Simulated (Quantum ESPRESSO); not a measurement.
# Grüneisen parameters and expansion of LiCl (Fm-3m), part 2 of 8

Which modes of LiCl drive its thermal expansion?

Experimental results on record:
- volume expansion coefficient 131.4 1e-6/K and heat capacity C_P per formula unit 48.1 J/mol/K near room temperature (given in “High-Throughput Prediction of Finite-Temperature Properties using the Quasi-Harmonic Approximation”, 2016, arXiv:1603.06924)
- volume expansion coefficient 131.1 1e-6/K near room temperature (given in “Descriptors for thermal expansion in solids”, 2017, arXiv:1701.03966)

Quantum ESPRESSO 7.5; DFT LDA, scalar-relativistic, plane waves, GBRV ultrasoft pseudopotentials.

So far. Step 2 (A first coarse run): The start is under -3.4 GPa at this level and looks like an insulator or semiconductor on this mesh.

The database entry behind the starting cell differs from later determinations by our own check (0.1 to 0.3 % short, probably kX units), so it need not match the best structure at ambient conditions.

**3. Relaxation**

Phonons are second derivatives about a minimum, so cell and atoms are relaxed first, inside the symmetry of the start.

File relax.in:

```
&CONTROL
  calculation   = 'vc-relax'
  prefix        = 'x'
  outdir        = './tmp'
  pseudo_dir    = './pseudo'
  tprnfor       = .true.
  tstress       = .true.
  forc_conv_thr = 2.0d-05
  etot_conv_thr = 1.0d-07
  nstep         = 40
/
&SYSTEM
  ibrav       = 0
  nat         = 2
  ntyp        = 2
  ecutwfc     = 34.0
  ecutrho     = 204.0
  occupations = 'fixed'
  nbnd        = 7
/
&ELECTRONS
  conv_thr         = 1.0d-11
  mixing_beta      = 0.7
  electron_maxstep = 100
/
&IONS
/
&CELL
  press_conv_thr = 0.1
/
ATOMIC_SPECIES
 Li      6.9400  Li.upf
 Cl     35.4500  Cl.upf
CELL_PARAMETERS angstrom
     0.000000000    2.564770000    2.564770000
     2.564770000    0.000000000    2.564770000
     2.564770000    2.564770000    0.000000000
ATOMIC_POSITIONS crystal
 Li     0.000000000   0.000000000   0.000000000
 Cl     0.500000000   0.500000000   0.500000000
K_POINTS automatic
 8 8 8 0 0 0
```

Run with:

```
$ OMP_NUM_THREADS=1 mpirun -n 4 pw.x -nk 4 -in relax.in > relax.out
```

Log:

```text
[banner, memory and clock lines left out]
Program PWSCF v.7.5

     Message from routine setup:
     using ibrav=0 with symmetry is DISCOURAGED, use correct ibrav instead

     G-vector sticks info

     bravais-lattice index     =            0
     lattice parameter (alat)  =       6.8543  a.u.
     unit-cell volume          =     227.7046 (a.u.)^3
     number of atoms/cell      =            2
     number of atomic types    =            2
     number of electrons       =        10.00
     number of Kohn-Sham states=            7
     kinetic-energy cutoff     =      34.0000  Ry
     charge density cutoff     =     204.0000  Ry
     scf convergence threshold =      1.0E-11
     mixing beta               =       0.7000
     number of iterations used =            8  plain     mixing
     energy convergence thresh.=      1.0E-07
     force convergence thresh. =      2.0E-05
     press convergence thresh. =      1.0E-01
     Exchange-correlation=  SLA  PZ   NOGX NOGC
                           (   1   1   0   0   0   0   0)
     nstep                     =           40

     celldm(1)=   6.854287  celldm(2)=   0.000000  celldm(3)=   0.000000
     celldm(4)=   0.000000  celldm(5)=   0.000000  celldm(6)=   0.000000

     crystal axes: (cart. coord. in units of alat)
               a(1) = (   0.000000   0.707107   0.707107 )
               a(2) = (   0.707107   0.000000   0.707107 )
               a(3) = (   0.707107   0.707107   0.000000 )

     reciprocal axes: (cart. coord. in units 2 pi/alat)
               b(1) = ( -0.707107  0.707107  0.707107 )
               b(2) = (  0.707107 -0.707107  0.707107 )
               b(3) = (  0.707107  0.707107 -0.707107 )

     PseudoPot. # 1 for Li read from file:
     ./pseudo/Li.upf
     Pseudo is Ultrasoft, Zval =  3.0
     Using radial grid of  751 points,  5 beta functions with:
                l(1) =   0
                l(2) =   0
                l(3) =   0
                l(4) =   1
                l(5) =   1
     Q(r) pseudized with 10 coefficients,  rinner =    1.150   1.150   1.150

     PseudoPot. # 2 for Cl read from file:
     ./pseudo/Cl.upf
     Pseudo is Ultrasoft + core correction, Zval =  7.0
     Using radial grid of  909 points,  6 beta functions with:
                l(1) =   0
                l(2) =   0
                l(3) =   1
                l(4) =   1
                l(5) =   2
                l(6) =   2
     Q(r) pseudized with  8 coefficients,  rinner =    1.300   1.300   1.300
                                                       1.300   1.300

     atomic species   valence    mass     pseudopotential
     Li                3.00     6.94000     Li( 1.00)
     Cl                7.00    35.45000     Cl( 1.00)

     48 Sym. Ops., with inversion, found

   Cartesian axes

     site n.     atom                  positions (alat units)
         1        Li     tau(   1) = (   0.0000000   0.0000000   0.0000000  )
         2        Cl     tau(   2) = (   0.7071068   0.7071068   0.7071068  )

     number of k points=    29
                       cart. coord. in units 2pi/alat
        k(    1) = (   0.0000000   0.0000000   0.0000000), wk =   0.0039062
        k(    2) = (   0.0883883   0.0883883  -0.0883883), wk =   0.0312500
        k(    3) = (   0.1767767   0.1767767  -0.1767767), wk =   0.0312500
        k(    4) = (   0.2651650   0.2651650  -0.2651650), wk =   0.0312500
        k(    5) = (  -0.3535534  -0.3535534   0.3535534), wk =   0.0156250
        k(    6) = (   0.1767767   0.0000000   0.0000000), wk =   0.0234375
        k(    7) = (   0.2651650   0.0883883  -0.0883883), wk =   0.0937500
        k(    8) = (   0.3535534   0.1767767  -0.1767767), wk =   0.0937500
        k(    9) = (  -0.2651650  -0.4419417   0.4419417), wk =   0.0937500
        k(   10) = (  -0.1767767  -0.3535534   0.3535534), wk =   0.0937500
        k(   11) = (  -0.0883883  -0.2651650   0.2651650), wk =   0.0937500
        k(   12) = (   0.0000000  -0.1767767   0.1767767), wk =   0.0468750
        k(   13) = (   0.3535534   0.0000000   0.0000000), wk =   0.0234375
        k(   14) = (   0.4419417   0.0883883  -0.0883883), wk =   0.0937500
        k(   15) = (  -0.1767767  -0.5303301   0.5303301), wk =   0.0937500
        k(   16) = (  -0.0883883  -0.4419417   0.4419417), wk =   0.0937500
[...]
Dense  grid:    11191 G-vectors     FFT dimensions: (  32,  32,  32)

     Smooth grid:     6081 G-vectors     FFT dimensions: (  25,  25,  25)

     Initial potential from superposition of free atoms

     starting charge       9.5492, renormalised to      10.0000

     negative rho (up, down):  1.415E-02 0.000E+00
     Starting wfcs are    9 randomized atomic wfcs

     per-process dynamical memory:    17.8 Mb

     Self-consistent Calculation

     iteration #  1     ecut=    34.00 Ry     beta= 0.70
     Davidson diagonalization with overlap
     ethr =  1.00E-02,  avg # of iterations =  4.1

     Threshold (ethr) on eigenvalues was too large:
     Diagonalizing with lowered threshold

     Davidson diagonalization with overlap
     ethr =  1.86E-04,  avg # of iterations =  3.3

     negative rho (up, down):  1.317E-02 0.000E+00

     total energy              =     -47.85550447 Ry
     estimated scf accuracy    <       0.02040016 Ry

     iteration #  2     ecut=    34.00 Ry     beta= 0.70
     Davidson diagonalization with overlap
     ethr =  2.04E-04,  avg # of iterations =  1.9

     negative rho (up, down):  1.310E-02 0.000E+00

     total energy              =     -47.85697888 Ry
     estimated scf accuracy    <       0.00101911 Ry

     iteration #  3     ecut=    34.00 Ry     beta= 0.70
     Davidson diagonalization with overlap
     ethr =  1.02E-05,  avg # of iterations =  6.1

     negative rho (up, down):  1.307E-02 0.000E+00

     total energy              =     -47.85726166 Ry
     estimated scf accuracy    <       0.00005089 Ry

     iteration #  4     ecut=    34.00 Ry     beta= 0.70
     Davidson diagonalization with overlap
     ethr =  5.09E-07,  avg # of iterations =  4.0

     negative rho (up, down):  1.308E-02 0.000E+00

     total energy              =     -47.85728002 Ry
     estimated scf accuracy    <       0.00000169 Ry

     iteration #  5     ecut=    34.00 Ry     beta= 0.70
     Davidson diagonalization with overlap
     ethr =  1.69E-08,  avg # of iterations =  4.8

     negative rho (up, down):  1.307E-02 0.000E+00

     total energy              =     -47.85728216 Ry
     estimated scf accuracy    <       0.00000024 Ry

     iteration #  6     ecut=    34.00 Ry     beta= 0.70
     Davidson diagonalization with overlap
[...]
48 Sym. Ops., with inversion, found

   Cartesian axes

     site n.     atom                  positions (alat units)
         1        Li     tau(   1) = (  -0.0000000   0.0000000  -0.0000000  )
         2        Cl     tau(   2) = (   0.6840832   0.6840832   0.6840832  )

     number of k points=    29
                       cart. coord. in units 2pi/alat
[...]
k(   22) = (   0.3654526   0.1827263   0.0000000), wk =   0.0937500
        k(   23) = (  -0.2740895  -0.4568158   0.6395421), wk =   0.1875000
        k(   24) = (  -0.1827263  -0.3654526   0.5481789), wk =   0.0937500
        k(   25) = (  -0.1827263  -0.5481789   0.7309053), wk =   0.0937500
        k(   26) = (  -0.0913632  -0.4568158   0.6395421), wk =   0.1875000
        k(   27) = (   0.0000000  -0.3654526   0.5481789), wk =   0.0937500
        k(   28) = (  -0.7309053   0.1827263   0.0000000), wk =   0.0468750
        k(   29) = (  -0.7309053   0.3654526   0.0000000), wk =   0.0234375

     Dense  grid:    10081 G-vectors     FFT dimensions: (  32,  32,  32)

     Smooth grid:     5577 G-vectors     FFT dimensions: (  25,  25,  25)

     Initial potential from superposition of free atoms

     starting charge       9.5492, renormalised to      10.0000

[...]
Starting wfcs are    9 randomized atomic wfcs

     per-process dynamical memory:    27.5 Mb

     Self-consistent Calculation

[...]
c_bands:  1 eigenvalues not converged
     c_bands:  1 eigenvalues not converged
     c_bands:  1 eigenvalues not converged
     c_bands:  1 eigenvalues not converged
[...]
total energy              =     -47.85980488 Ry
[...]
iteration #  4     ecut=    34.00 Ry     beta= 0.70
     Davidson diagonalization with overlap
     ethr =  2.80E-07,  avg # of iterations =  3.7

[...]
total energy              =     -47.85981585 Ry
     estimated scf accuracy    <       0.00000175 Ry

     iteration #  5     ecut=    34.00 Ry     beta= 0.70
     Davidson diagonalization with overlap
     ethr =  1.75E-08,  avg # of iterations =  3.6

[...]
total energy              =     -47.85981649 Ry
     estimated scf accuracy    <       0.00000016 Ry

     iteration #  6     ecut=    34.00 Ry     beta= 0.70
     Davidson diagonalization with overlap
     ethr =  1.62E-09,  avg # of iterations =  3.2

     negative rho (up, down):  1.373E-02 0.000E+00

     total energy              =     -47.85981654 Ry
     estimated scf accuracy    <          1.5E-09 Ry

     iteration #  7     ecut=    34.00 Ry     beta= 0.70
     Davidson diagonalization with overlap
     ethr =  1.53E-11,  avg # of iterations =  6.1

     negative rho (up, down):  1.373E-02 0.000E+00

     total energy              =     -47.85981655 Ry
     estimated scf accuracy    <          5.3E-10 Ry

     iteration #  8     ecut=    34.00 Ry     beta= 0.70
     Davidson diagonalization with overlap
     ethr =  5.35E-12,  avg # of iterations =  2.0

     negative rho (up, down):  1.373E-02 0.000E+00

     total energy              =     -47.85981655 Ry
     estimated scf accuracy    <          2.8E-11 Ry

     iteration #  9     ecut=    34.00 Ry     beta= 0.70
     Davidson diagonalization with overlap
     ethr =  2.79E-13,  avg # of iterations =  3.5

     negative rho (up, down):  1.373E-02 0.000E+00

     total energy              =     -47.85981655 Ry
     estimated scf accuracy    <          1.7E-12 Ry

     iteration # 10     ecut=    34.00 Ry     beta= 0.70
     Davidson diagonalization with overlap
     ethr =  1.00E-13,  avg # of iterations =  2.1

     negative rho (up, down):  1.373E-02 0.000E+00

     total energy              =     -47.85981655 Ry
     estimated scf accuracy    <          5.3E-13 Ry

     iteration # 11     ecut=    34.00 Ry     beta= 0.70
     Davidson diagonalization with overlap
     ethr =  1.00E-13,  avg # of iterations =  1.0

     negative rho (up, down):  1.373E-02 0.000E+00

     End of self-consistent calculation

          k = 0.0000 0.0000 0.0000 (   701 PWs)   bands (ev):

[...]
k = 0.0914 0.0914-0.0914 (   691 PWs)   bands (ev):

[...]
k = 0.1827 0.1827-0.1827 (   691 PWs)   bands (ev):

[...]
k = 0.2741 0.2741-0.2741 (   682 PWs)   bands (ev):

[...]
k = 0.1827 0.0000 0.0000 (   689 PWs)   bands (ev):

[...]
k = 0.2741 0.0914-0.0914 (   685 PWs)   bands (ev):

[...]
k = 0.3655 0.1827-0.1827 (   697 PWs)   bands (ev):

[...]
k =-0.0914-0.2741 0.2741 (   686 PWs)   bands (ev):

[...]
k = 0.0000-0.1827 0.1827 (   682 PWs)   bands (ev):

[...]
k = 0.3655 0.0000 0.0000 (   681 PWs)   bands (ev):

[...]
k = 0.4568 0.0914-0.0914 (   684 PWs)   bands (ev):

[...]
k =-0.1827-0.5482 0.5482 (   697 PWs)   bands (ev):

[...]
k =-0.0914-0.4568 0.4568 (   691 PWs)   bands (ev):

[...]
k = 0.0000-0.3655 0.3655 (   688 PWs)   bands (ev):

[...]
k = 0.5482 0.0000-0.0000 (   692 PWs)   bands (ev):

[...]
k =-0.0914-0.6395 0.6395 (   692 PWs)   bands (ev):

[...]
k = 0.0000-0.5482 0.5482 (   694 PWs)   bands (ev):

[...]
k =-0.7309 0.0000 0.0000 (   692 PWs)   bands (ev):

[...]
k = 0.3655 0.1827 0.0000 (   688 PWs)   bands (ev):

   -39.9229 -10.8153   0.2663   1.2997   1.9581  10.9874  11.8182

          k =-0.2741-0.4568 0.6395 (   690 PWs)   bands (ev):

   -39.9214 -10.5784  -0.3746   0.8817   1.7695  10.6728  11.5393

          k =-0.1827-0.3655 0.5482 (   682 PWs)   bands (ev):

   -39.9207 -10.4730  -0.6618   0.7687   1.6636  10.4388  11.5052

          k =-0.1827-0.5482 0.7309 (   691 PWs)   bands (ev):

   -39.9208 -10.4639  -0.5223   0.8003   1.3231  10.9015  11.2227

          k =-0.0914-0.4568 0.6395 (   694 PWs)   bands (ev):

   -39.9202 -10.3547  -0.5320   0.2492   1.2799  10.8619  12.2449

          k = 0.0000-0.3655 0.5482 (   692 PWs)   bands (ev):

   -39.9205 -10.4052  -0.2374   0.0071   1.4856  10.9565  12.2261

          k =-0.7309 0.1827 0.0000 (   698 PWs)   bands (ev):

   -39.9200 -10.2991  -0.8725   0.6103   1.0644  10.6637  10.9666

          k =-0.7309 0.3655 0.0000 (   700 PWs)   bands (ev):

   -39.9201 -10.3064  -0.2119  -0.2119   1.1007  12.0072  12.3768

     highest occupied, lowest unoccupied level (ev):     2.3681    8.8576

!    total energy              =     -47.85981655 Ry
     estimated scf accuracy    <          3.5E-15 Ry

     The total energy is the sum of the following terms:
     one-electron contribution =      -8.94830808 Ry
     hartree contribution      =       7.05085027 Ry
     xc contribution           =     -12.72528722 Ry
     ewald contribution        =     -33.23707152 Ry

     convergence has been achieved in  11 iterations

     negative rho (up, down):  1.373E-02 0.000E+00

     Forces acting on atoms (cartesian axes, Ry/au):

     atom    1 type  1   force =    -0.00000000    0.00000000    0.00000000
     atom    2 type  2   force =    -0.00000000    0.00000000   -0.00000000

     Total force =     0.000000     Total SCF correction =     0.000000

     Computing stress (Cartesian axis) and pressure

     negative rho (up, down):  1.373E-02 0.000E+00
          total   stress  (Ry/bohr**3)                   (kbar)     P=       -1.31
  -0.00000890   0.00000000   0.00000000           -1.31        0.00        0.00
   0.00000000  -0.00000890   0.00000000            0.00       -1.31        0.00
   0.00000000   0.00000000  -0.00000890            0.00        0.00       -1.31

     XML data file, charge density, pseudopotentials, collected wavefunctions
```

The job ended after 6.6 s (4 MPI ranks of Intel Xeon Platinum 8488C (Sapphire Rapids), shared host; 26 s of CPU time).

Relaxation path:

| step | energy less that of the first step (eV) | largest force (eV/Å) | volume (Å³) |
| --- | --- | --- | --- |
| 1 | 0.0000 | 0.0000 | 33.74 |
| 2 | -0.0113 | 0.0000 | 33.16 |
| 3 | -0.0247 | 0.0000 | 32.30 |
| 4 | -0.0356 | 0.0000 | 31.04 |
| 5 | -0.0365 | 0.0000 | 30.51 |
| 6 | -0.0365 | 0.0000 | 30.55 |
| 7 | -0.0365 | 0.0000 | 30.55 |
| 8 | -0.0345 | 0.0000 | 30.55 |

| conventional cell, symmetrised | before | after | change |
| --- | --- | --- | --- |
| a (Å) | 5.130 | 4.963 | -3.3 % |
| b (Å) | 5.130 | 4.963 | -3.3 % |
| c (Å) | 5.130 | 4.963 | -3.3 % |
| volume (Å³/atom) | 16.87 | 15.28 | -9.5 % |

Final coordinates:

```xyz
2
Lattice="0.0000 2.4813 2.4813 2.4813 0.0000 2.4813 2.4813 2.4813 0.0000" Properties=species:S:1:pos:R:3 pbc="T T T"
Li    0.0000    0.0000    0.0000
Cl    2.4813    2.4813    2.4813
```

Numbers from this step:

- volume per atom: 15.28 Å³
- pressure: -0.131 GPa
- gap on the k-mesh: 6.489 eV

After the last step pw.x solved the final cell once more on a basis chosen for it, which moves the energy without moving the atoms.

(Continued in part 3 of 8.)

[Logs are printed without paths, hosts, clocks, repeated set-up lines and the standing remarks that a program may print on its own settings, such as how far it seeks lower states.]

[Hosts, paths, dates, database ids (printed as entryN), source tags and the programs' standing remarks are cut or masked in the printed files.]

[A step with changed settings may run another functional than the one named; its input shows which.]

[Of the runs on displaced cells, only some may be shown.]
